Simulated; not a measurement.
Computed results, one entry a study.

```
HfGeS3 (model structure): optical spectrum from first principles
1.0
     4.93136    0.00000    0.00000
     0.00000    4.93136    0.00000
     0.00000    0.00000    4.93136
Hf Ge S
1 1 3
Direct
  0.50000 0.50000 0.50000
  0.00000 0.00000 0.00000
  0.50000 0.50000 0.00000
  0.50000 0.00000 0.50000
  0.00000 0.50000 0.50000
# method: DFT, PBE, plane-wave PAW, default files, scalar-relativistic, independent-particle optical response without local fields (and 2 further levels or steps)
# program: unnamed code
# settings of one run: response mesh 7×7×7, line width 0.1 eV, carrier damping 0.1 eV, cutoff 420 eV, Fermi-Dirac occupations, smearing width 0.1 eV, geometry relaxed
# cost: 3 runs, 2.1 min in all on 2 threads of Arm Neoverse V2, shared host (the runs of this entry)
# notes: The structure was built from a prototype and need not be the compound’s stable phase. The program’s warnings: optics on partly filled bands. The Fermi-Dirac width of 0.1 eV acts as an electron temperature of 1200 K in the carriers’ term. In the base run ε includes the program’s bounded estimate of what the bands above those summed add. Along x the bare Drude plasma energy is 1.6 eV; Re ε first rises through zero at 0.35 eV, far lower, because interband transitions screen the carriers. Im ε is 7.8 there, so the loss peak at that energy is weak. The run has no spin polarisation; magnetic order or correlation, untested here, could change the spectrum. [rest of the remark cut]
# gap on the path: 0 eV
# main peak of the optical conductivity above 1 eV, first axis: 2.33 eV
# Drude plasma energy, first axis: 1.64 eV
# centre of weight of the strongest loss peak in the window, first axis: 19.0 eV
```

[Logs are printed without paths, hosts, clocks, repeated set-up lines and the standing remarks that a program may print on its own settings, such as how far it seeks lower states.]

[Hosts, paths, dates, database ids (printed as entryN), source tags and the programs' standing remarks are cut or masked in the printed files.]
